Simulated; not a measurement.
# C (Fd-3m, 2 atoms in the cell): pressure against volume, fitted and tested on a withheld row

System: C (Fd-3m, 2 atoms in the cell), 2 C in the cell. From the study “C (Fd-3m, 2 atoms in the cell): zone-centre modes under pressure”.

Method: DFT LDA, scalar-relativistic, plane waves, PAW; PAW set soft_1. Settings shared by all rows: cutoff 420 eV. The PAW files were made for PBE; the program adapts parts of them to the functional of the run, but their partial waves stay those of PBE, an approximation that was not tested in this session. Only the zone centre was solved, so an instability at another wavevector cannot show here.

Each row is one cell with its response, relaxed at fixed volume as far as symmetry leaves anything free; energies are extrapolated to zero smearing, and E0 is that at rest; shape and atoms are relaxed in each cell where symmetry leaves them free.

The table, with one value held back:

| volume (Å³/atom) | pressure (GPa) |
| --- | --- |
| 4.9547 | 59.58 |
| 5.0648 | 45.32 |
| 5.1749 | 32.35 |
| 5.285 | 20.54 |
| 5.3951 | 9.79 |
| 5.4502 | 4.78 |
| 5.5052 | -0.01 |
| 5.6153 | -8.93 |
| 5.7254 | -17.06 |
| 5.8355 | ? |

Fit the rows given and predict the pressure at volume = 5.8355 Å³/atom.

**Law.** The bulk modulus is B = −dP/d ln V, and it changes with volume, so the pressure is fitted as a parabola in u = ln(V/5.4502). In symbols, P = c0 + c1 u + c2 u², with pressure in GPa.

**Fit.** Least squares on 9 rows gives c0 = 4.7266, c1 = -486.433 and c2 = 925.881.

| volume (Å³/atom) | u | computed | fit | computed − fit |
| --- | --- | --- | --- | --- |
| 4.9547 | -0.095316 | 59.58 | 59.503 | 0.077 |
| 5.0648 | -0.073338 | 45.32 | 45.380 | -0.060 |
| 5.1749 | -0.051832 | 32.35 | 32.427 | -0.077 |
| 5.285 | -0.03078 | 20.54 | 20.576 | -0.036 |
| 5.3951 | -0.010161 | 9.79 | 9.765 | 0.025 |
| 5.4502 | 0 | 4.78 | 4.727 | 0.053 |
| 5.5052 | 0.010041 | -0.01 | -0.064 | 0.054 |
| 5.6153 | 0.029843 | -8.93 | -8.965 | 0.035 |
| 5.7254 | 0.04926 | -17.06 | -16.988 | -0.072 |

At V = 5.4502, where u = 0, the slope gives B = −dP/d ln V = 486 GPa. The fit crosses zero pressure at u = 0.0099, V = 5.504 Å³/atom.

**Prediction.** At volume = 5.8355 Å³/atom, u = 0.068308, so the law predicts -24.180 GPa. The computed value is -24.48 GPa, 0.300 below the prediction (1.2 % of it). The row lies beyond the fitted rows, so this is an extrapolation. The miss is 5.2 times the rms residual of the fit, 0.057.

Wall times in the study that this comes from, which may hold more runs than are used here (LDA, C, 2 atoms, cutoff 420 eV), all on 4 threads of AMD EPYC 7B13 (Zen 3), shared host:

| run | k-mesh | runs | wall time |
| --- | --- | --- | --- |
| cell relaxation | 10×10×10 | 1 | 0.67 s |
| cell relaxation | 12×12×12 | 2 | 0.48 to 0.58 s each |
| DFPT phonons and Raman tensors | 12×12×12 | 1 | 21 s |
| SCF | 12×12×12 | 9 | 0.25 to 0.27 s each |
| DFPT phonons | 12×12×12 | 9 | 4.7 to 5.1 s each |

[Hosts, paths, dates, database ids (printed as entryN), source tags and the programs' standing remarks are cut or masked in the printed files.]
